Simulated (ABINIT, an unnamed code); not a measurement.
## MgTe (F-43m): G0W0 on several meshes in ABINIT

Wanted: mesh dependence and cost of G0W0 for MgTe (F-43m).

Method: LDA and many-body steps on it, plane waves, in ABINIT 10.8.3.

### 1. Starting point

Symmetry: F-43m, No. 216, cubic system. The conventional cell has a = 6.464 Å, b = 6.464 Å, c = 6.464 Å, α = 90.00°, β = 90.00°, γ = 90.00°. Mg has 4 Te at 2.80 Å nearest. Nearest to Te lie 4 Mg at 2.80 Å. Farther neighbours and most contacts between anions are not listed.

The cell and positions are those that the Materials Project relaxed with its own functionals (PBE, PBE+U or r2SCAN), kept fixed. Spin-orbit coupling is left out unless a step names it.

### 2. Empty states on the mesh, 4×4×4 mesh, 134 bands

This step: ABINIT 10.8.3; DFT, LDA, plane waves, norm-conserving pseudopotentials.

The sums over transitions need many empty states on a uniform mesh; this step solves for them.

File run.abi:

```
acell 3*1.0 Angstrom
rprim 
  0.000000000000 3.231998823900 3.231998823900
  3.231998823900 0.000000000000 3.231998823900
  3.231998823900 3.231998823900 0.000000000000
ntypat 2
znucl 12 52
natom 2
typat 1 2
xred 
  0.000000000000 0.000000000000 0.000000000000
  0.750000000000 0.750000000000 0.750000000000
pp_dirpath "pseudos"
pseudos "Mg.upf, Te.upf"
ecut 38
ngkpt 4 4 4
nshiftk 1
shiftk 0 0 0
kptopt 1
chksymbreak 0
iscf -2
irdden 1
istwfk *1
nband 134
nbdbuf 12
tolwfr 1e-09
nstep 60
prtvol 0
indata_prefix "in"
outdata_prefix "out"
tmpdata_prefix "tmp"
```

Run with:

```sh
OMP_NUM_THREADS=1 mpirun -n 4 abinit run.abi > log
```

Numbers of over 12 decimals in the logs are rounded to 6 here.

The log of the run:

```text
.Version 10.8.3 of ABINIT. v10.8.2 released Aug 2026.

 Symmetries : space group F-4 3 m (#216); Bravais cF (face-center cubic)
[... echo of the input left out ...]
== DATASET  1 ==================================================================
-   mpi_nproc: 4, omp_nthreads: 1 (-1 if OMP is not activated)

--- !DatasetInfo
iteration_state: {dtset: 1, }
dimensions: {natom: 2, nkpt: 8, mband: 134, nsppol: 1, nspinor: 1, nspden: 1, mpw: 5120, }
cutoff_energies: {ecut:  38.0, pawecutdg:  -1.0, }
[...]
2.53831    2.56428    2.56428    2.56428    2.56710    2.56710    2.59867    2.59867
   2.59867    2.72553    2.79881    2.79881    2.79881    2.90212    2.90213    2.90218
   2.90262    2.90263    2.90274    2.90646    2.93622    2.93656
 prteigrs : prtvol=0 or 1, do not print more k-points.

== END DATASET(S) ==============================================================
================================================================================

 -outvars: echo values of variables after computation  --------
            nband         134
             nkpt           8
          spgroup         216
 [... the other variables as echoed above ...]

 Calculation completed.
```

Run time: 31 s. Hardware: 4 MPI ranks of Arm Neoverse V2, shared host; peak memory 0.39 GiB; 2.1 min of CPU time.

Numbers from this step:

* gap: 2.177 eV
* k of the valence top: 0, 0, 0
* k of the conduction bottom: 0, 0, 0
* least direct gap: 2.177 eV
* k points computed: 8
* lowest point of the top converged band, above the valence top: 72.6985 eV

On this mesh the gap is 2.177 eV.

The density comes from a self-consistent run that is not shown.

### 3. Screening, 4×4×4 mesh, 57 bands, screening to 114.3 eV

The RPA dielectric matrix is built and inverted for each q.

This step: RPA screening on LDA, plane waves, norm-conserving pseudopotentials.

Edit run.abi of step 2 so:

```diff
@@ -20,10 +20,11 @@
 chksymbreak 0
-iscf -2
-irdden 1
 istwfk *1
-nband 134
-nbdbuf 12
-tolwfr 1e-09
-nstep 60
-prtvol 0
+occopt 1
+irdwfk 1
+optdriver 3
+nband 57
+ecuteps 4.2
+inclvkb 2
+awtr 1
+symchi 1
 indata_prefix "in"
```

The log of the run:

```text
.Version 10.8.3 of ABINIT. v10.8.2 released Aug 2026.

 Symmetries : space group F-4 3 m (#216); Bravais cF (face-center cubic)
[... echo of the input left out ...]
== DATASET  1 ==================================================================
-   mpi_nproc: 4, omp_nthreads: 1 (-1 if OMP is not activated)

--- !DatasetInfo
iteration_state: {dtset: 1, }
dimensions: {natom: 2, nkpt: 8, mband: 57, nsppol: 1, nspinor: 1, nspden: 1, mpw: 5120, }
cutoff_energies: {ecut:  38.0, pawecutdg:  -1.0, }
electrons: {nelect:   2.60000000E+01, charge:   0.00000000E+00, occopt:   1.00000000E+00, tsmear:   1.00000000E-02, }

 SCREENING: Calculation of the susceptibility and dielectric matrices

 Based on a program developped by R.W. Godby, V. Olevano, G. Onida, and L. Reining.
 Incorporated in ABINIT by V. Olevano, G.-M. Rignanese, and M. Torrent.
.Using double precision arithmetic ; gwpc =  8

[... cell and pseudopotentials left out ...]
--------------------------------------------------------------------------------

 ==== K-mesh for the wavefunctions ====
 Number of points in the irreducible wedge :     8
[... list of points left out ...]
 Together with 24 symmetry operations and time-reversal symmetry
 yields    64 points in the full Brillouin Zone.

 ==== Q-mesh for the screening function ====
 Number of points in the irreducible wedge :     8
[... list of points left out ...]
 Together with 24 symmetry operations and time-reversal symmetry
 yields    64 points in the full Brillouin Zone.

 setmesh: FFT mesh size selected  =    32x   32x   32
          total number of points  =        32768

 vcoul_init : cutoff-mode = AUXILIARY_FUNCTION
 q-points for optical limit:   1
     1)      0.000010    0.000020    0.000030

- screening: taking advantage of time-reversal symmetry
- Maximum band index for partially occupied states nbvw = 13
- Remaining bands to be divided among processors   nbcw = 44
- Number of bands treated by each node ~11

 Number of electrons calculated from density =   26.0000; Expected =   26.0000
 average of density, n =  0.057060
 r_s =    1.6114
 omega_plasma =   23.0421 [eV]

 calculating chi0 at frequencies [eV] :
  1    0.000000E+00    0.000000E+00
  2    0.000000E+00    2.304211E+01

--------------------------------------------------------------------------------
  q-point number  1        q = ( 0.000000, 0.000000, 0.000000) [r.l.u.]
--------------------------------------------------------------------------------
[... chi0 elements left out ...]
 For q-point:  0.000010 0.000020 0.000030
  dielectric constant =   6.7025
  dielectric constant without local fields =   7.8435

  Average fulfillment of the sum rule on Im[epsilon] for q-point    1 :     41.02  [%]
[... wings left out ...]
  q-point number  2        q = ( 0.250000, 0.000000, 0.000000) [r.l.u.]
--------------------------------------------------------------------------------
[... chi0 elements left out ...]
  Average fulfillment of the sum rule on Im[epsilon] for q-point    2 :     52.79  [%]

 [... 6 further q-points ...]
```

Wall time 12 s (4 MPI ranks); peak memory 0.81 GiB.

Numbers from this step:

* ε∞ with local fields, on this mesh, along the program's q direction: 6.702
* the same without local fields: 7.843
* plasma frequency: 23.04 eV
* plane waves in the screening matrix: 169

Local fields lower ε∞ by 15 %.

### 4. 4×4×4

The self-energy is evaluated for the states that the input lists, and the levels follow from it, in one-shot runs by the linearised quasiparticle equation.

This step: G0W0 on LDA, plane waves, norm-conserving pseudopotentials.

Edit run.abi of step 3 so:

```diff
@@ -23,8 +23,15 @@
 irdwfk 1
-optdriver 3
+optdriver 4
 nband 57
+gwcalctyp 0
+ecutsigx 38
+symsigma 1
+nkptgw 1
+kptgw 
+  0.0000000000 0.0000000000 0.0000000000
+bdgw 
+  11 17
 ecuteps 4.2
-inclvkb 2
-awtr 1
-symchi 1
+irdscr 1
+ppmodel 1
 indata_prefix "in"
```

The log of the run:

```text
.Version 10.8.3 of ABINIT. v10.8.2 released Aug 2026.

 Symmetries : space group F-4 3 m (#216); Bravais cF (face-center cubic)
[... echo of the input left out ...]
== DATASET  1 ==================================================================
-   mpi_nproc: 4, omp_nthreads: 1 (-1 if OMP is not activated)

--- !DatasetInfo
iteration_state: {dtset: 1, }
dimensions: {natom: 2, nkpt: 8, mband: 57, nsppol: 1, nspinor: 1, nspden: 1, mpw: 5120, }
cutoff_energies: {ecut:  38.0, pawecutdg:  -1.0, }
electrons: {nelect:   2.60000000E+01, charge:   0.00000000E+00, occopt:   1.00000000E+00, tsmear:   1.00000000E-02, }

 SIGMA: Calculation of the GW corrections

 Based on a program developped by R.W. Godby, V. Olevano, G. Onida, and L. Reining.
 Incorporated in ABINIT by V. Olevano, G.-M. Rignanese, and M. Torrent.
.Using double precision arithmetic ; gwpc =  8

[... cell and pseudopotentials left out ...]
--------------------------------------------------------------------------------

 ==== K-mesh for the wavefunctions ====
 Number of points in the irreducible wedge :     8
[... list of points left out ...]
 Together with 24 symmetry operations and time-reversal symmetry
 yields    64 points in the full Brillouin Zone.

 ==== Q-mesh for screening function ====
 Number of points in the irreducible wedge :     8
[... list of points left out ...]
 Together with 24 symmetry operations and time-reversal symmetry
 yields    64 points in the full Brillouin Zone.

 vcoul_init : cutoff-mode = AUXILIARY_FUNCTION
 q-points for optical limit:   1
     1)      0.000010    0.000020    0.000030
 setmesh: FFT mesh size selected  =    48x   48x   48
          total number of points  =       110592

 Number of electrons calculated from density =   26.0000; Expected =   26.0000
 average of density, n =  0.057060
 r_s =    1.6114
 omega_plasma =   23.0421 [eV]

 === KS Band Gaps ===
  >>>> For spin  1
   Minimum direct gap =   2.1769 [eV], located at k-point      :   0.0000  0.0000  0.0000
   Fundamental gap    =   2.1769 [eV], Top of valence bands at :   0.0000  0.0000  0.0000
                                       Bottom of conduction at :   0.0000  0.0000  0.0000
 SIGMA fundamental parameters:
 PLASMON POLE MODEL  1
 number of plane-waves for SigmaX                 5029
 number of plane-waves for SigmaC and W            169
 number of plane-waves for wavefunctions          5029
 number of bands                                    57
 number of independent spin polarizations            1
 number of spinorial components                      1
 number of k-points in IBZ                           8
 number of q-points in IBZ                           8
 number of symmetry operations                      24
 number of k-points in BZ                           64
 number of q-points in BZ                           64
 number of frequencies for dSigma/dE                 9
 frequency step for dSigma/dE [eV]                0.25
 number of omega for Sigma on real axis              0
 max omega for Sigma on real axis  [eV]           0.00
 zcut for avoiding poles [eV]                     0.10

 EPSILON^-1 parameters (SCR file):
 dimension of the eps^-1 matrix on file            169
 dimension of the eps^-1 matrix used               169
 number of plane-waves for wavefunctions          5029
 number of bands                                    57
 number of q-points in IBZ                           8
 number of frequencies                               2
 number of real frequencies                          1
 number of imag frequencies                          1

 matrix elements of self-energy operator (all in [eV])

 Perturbative Calculation

--- !SelfEnergy_ee
iteration_state: {dtset: 1, }
kpoint     : [   0.000,    0.000,    0.000, ]
spin       : 1
KS_gap     :    2.177
QP_gap     :    3.742
Delta_QP_KS:    1.565
data: !SigmaeeData |
     Band     E0 <VxcDFT>   SigX SigC(E0)      Z dSigC/dE  Sig(E)    E-E0       E
       11   1.467 -12.024 -14.958   1.832   0.786  -0.272 -12.891  -0.866   0.601
       12   1.467 -12.024 -14.958   1.832   0.786  -0.272 -12.891  -0.866   0.601
       13   1.467 -12.024 -14.958   1.832   0.786  -0.272 -12.891  -0.866   0.601
       14   3.644  -9.878  -5.995  -3.019   0.808  -0.237  -9.180   0.699   4.343
       15   6.878  -9.214  -4.419  -3.624   0.796  -0.257  -8.283   0.931   7.809
       16   6.878  -9.214  -4.419  -3.624   0.796  -0.257  -8.283   0.931   7.809
       17   6.878  -9.214  -4.419  -3.624   0.796  -0.257  -8.283   0.931   7.809

== END DATASET(S) ==============================================================
================================================================================

 -outvars: echo values of variables after computation  --------
           etotal      0.0000000000E+00
            nband          57
             nkpt           8
          spgroup         216
 [... the other variables as echoed above ...]

 Calculation completed.
```

The job ended after 3.6 s (4 MPI ranks; peak memory 0.63 GiB; 14 s of CPU time).

Numbers from this step:

```yaml
g0w0_gap_on_the_points_computed: 3.742 eV
starting_gap_on_the_mesh: 2.177 eV
k_of_the_valence_top: 0, 0, 0
k_of_the_conduction_bottom: 0, 0, 0
z_at_the_valence_top: 0.786
z_at_the_conduction_bottom: 0.808
least_direct_g0w0_gap_on_the_computed_points: 3.742 eV
```

The gap on the mesh goes from 2.18 eV to 3.74 eV, a correction of +1.56 eV.

### 5. Empty states on the mesh, 2×2×2 mesh, 61 bands

This step: DFT, LDA, plane waves, norm-conserving pseudopotentials.

Edit run.abi of step 4 so:

```diff
@@ -15,3 +15,3 @@
 ecut 38
-ngkpt 4 4 4
+ngkpt 2 2 2
 nshiftk 1
@@ -20,18 +20,10 @@
 chksymbreak 0
+iscf -2
+irdden 1
 istwfk *1
-occopt 1
-irdwfk 1
-optdriver 4
-nband 57
-gwcalctyp 0
-ecutsigx 38
-symsigma 1
-nkptgw 1
-kptgw 
-  0.0000000000 0.0000000000 0.0000000000
-bdgw 
-  11 17
-ecuteps 4.2
-irdscr 1
-ppmodel 1
+nband 61
+nbdbuf 4
+tolwfr 1e-09
+nstep 60
+prtvol 0
 indata_prefix "in"
```

The log of the run:

```text
.Version 10.8.3 of ABINIT. v10.8.2 released Aug 2026.

 Symmetries : space group F-4 3 m (#216); Bravais cF (face-center cubic)
[... echo of the input left out ...]
== DATASET  1 ==================================================================
-   mpi_nproc: 4, omp_nthreads: 1 (-1 if OMP is not activated)
-    --> not optimal distribution: autoparal keyword recommended in input file <--

--- !DatasetInfo
iteration_state: {dtset: 1, }
dimensions: {natom: 2, nkpt: 3, mband: 61, nsppol: 1, nspinor: 1, nspden: 1, mpw: 5120, }
cutoff_energies: {ecut:  38.0, pawecutdg:  -1.0, }
[...]
1.20881    1.20881    1.20881    1.23135    1.23135    1.27436    1.27436    1.27479
   1.27479    1.27479    1.27612    1.27612    1.27612    1.31811    1.31811    1.31811
   1.32923    1.32923    1.32923    1.41693    1.47308
 prteigrs : prtvol=0 or 1, do not print more k-points.

== END DATASET(S) ==============================================================
================================================================================

 -outvars: echo values of variables after computation  --------
            nband          61
             nkpt           3
          spgroup         216
 [... the other variables as echoed above ...]

 Calculation completed.
```

The job ended after 6.6 s (4 MPI ranks; peak memory 0.29 GiB; 26 s of CPU time).

This step gave:

```yaml
gap: 2.177 eV
k_of_the_valence_top: 0, 0, 0
k_of_the_conduction_bottom: 0, 0, 0
least_direct_gap: 2.177 eV
k_points_computed: 3
lowest_point_of_the_top_converged_band_above_the_valence_top: 34.70 eV
```

On this mesh the gap is 2.177 eV.

### 6. Screening, 2×2×2 mesh, 57 bands, screening to 114.3 eV

This step: RPA screening on LDA, plane waves, norm-conserving pseudopotentials.

Edit run.abi of step 5 so:

```diff
@@ -20,10 +20,11 @@
 chksymbreak 0
-iscf -2
-irdden 1
 istwfk *1
-nband 61
-nbdbuf 4
-tolwfr 1e-09
-nstep 60
-prtvol 0
+occopt 1
+irdwfk 1
+optdriver 3
+nband 57
+ecuteps 4.2
+inclvkb 2
+awtr 1
+symchi 1
 indata_prefix "in"
```

The log of the run:

```text
.Version 10.8.3 of ABINIT. v10.8.2 released Aug 2026.

 Symmetries : space group F-4 3 m (#216); Bravais cF (face-center cubic)
[... echo of the input left out ...]
== DATASET  1 ==================================================================
-   mpi_nproc: 4, omp_nthreads: 1 (-1 if OMP is not activated)

--- !DatasetInfo
iteration_state: {dtset: 1, }
dimensions: {natom: 2, nkpt: 3, mband: 57, nsppol: 1, nspinor: 1, nspden: 1, mpw: 5120, }
cutoff_energies: {ecut:  38.0, pawecutdg:  -1.0, }
electrons: {nelect:   2.60000000E+01, charge:   0.00000000E+00, occopt:   1.00000000E+00, tsmear:   1.00000000E-02, }

 SCREENING: Calculation of the susceptibility and dielectric matrices

 Based on a program developped by R.W. Godby, V. Olevano, G. Onida, and L. Reining.
 Incorporated in ABINIT by V. Olevano, G.-M. Rignanese, and M. Torrent.
.Using double precision arithmetic ; gwpc =  8

[... cell and pseudopotentials left out ...]
--------------------------------------------------------------------------------

 ==== K-mesh for the wavefunctions ====
 Number of points in the irreducible wedge :     3
[... list of points left out ...]
 Together with 24 symmetry operations and time-reversal symmetry
 yields     8 points in the full Brillouin Zone.

 ==== Q-mesh for the screening function ====
 Number of points in the irreducible wedge :     3
[... list of points left out ...]
 Together with 24 symmetry operations and time-reversal symmetry
 yields     8 points in the full Brillouin Zone.

 setmesh: FFT mesh size selected  =    32x   32x   32
          total number of points  =        32768

 vcoul_init : cutoff-mode = AUXILIARY_FUNCTION
 q-points for optical limit:   1
     1)      0.000010    0.000020    0.000030

- screening: taking advantage of time-reversal symmetry
- Maximum band index for partially occupied states nbvw = 13
- Remaining bands to be divided among processors   nbcw = 44
- Number of bands treated by each node ~11

 Number of electrons calculated from density =   26.0000; Expected =   26.0000
 average of density, n =  0.057060
 r_s =    1.6114
 omega_plasma =   23.0421 [eV]

 calculating chi0 at frequencies [eV] :
  1    0.000000E+00    0.000000E+00
  2    0.000000E+00    2.304211E+01

--------------------------------------------------------------------------------
  q-point number  1        q = ( 0.000000, 0.000000, 0.000000) [r.l.u.]
--------------------------------------------------------------------------------
[... chi0 elements left out ...]
 For q-point:  0.000010 0.000020 0.000030
  dielectric constant =  15.6848
  dielectric constant without local fields =  18.2223

  Average fulfillment of the sum rule on Im[epsilon] for q-point    1 :     40.99  [%]
[... wings left out ...]
  q-point number  2        q = ( 0.500000, 0.000000, 0.000000) [r.l.u.]
--------------------------------------------------------------------------------
[... chi0 elements left out ...]
  Average fulfillment of the sum rule on Im[epsilon] for q-point    2 :     47.96  [%]

 [... 1 further q-points ...]
```

Elapsed: 3 s, on 4 MPI ranks; peak memory 0.13 GiB.

Numbers from this step:

| Property | Result |
| --- | --- |
| ε∞ with local fields, on this mesh, along the program's q direction | 15.68 |
| the same without local fields | 18.22 |
| plasma frequency | 23.04 eV |
| plane waves in the screening matrix | 169 |

[end of part 1 of 2]

[Paths, hosts, dates, memory and timing lines, banners, echoed tables and standing remarks are left out of the program output.]

[Logs are printed without paths, hosts, clocks, repeated set-up lines and the standing remarks that a program may print on its own settings, such as how far it seeks lower states.]

[Runs of the session that timed out or met a known fault of the program may be left out.]

[Hosts, paths, dates, database ids (printed as entryN), source tags and the programs' standing remarks are cut or masked in the printed files.]

[G0W0 gaps are taken among the corrected bands and points alone; a level outside them can change the order at an edge.]

[Where the unnamed code stands beside ABINIT at settings called matched, ABINIT's density can come from a denser mesh and the files from another edition; pairs whose starting gaps differed by over 0.03 eV were left out, so agreement reads better than it is.]
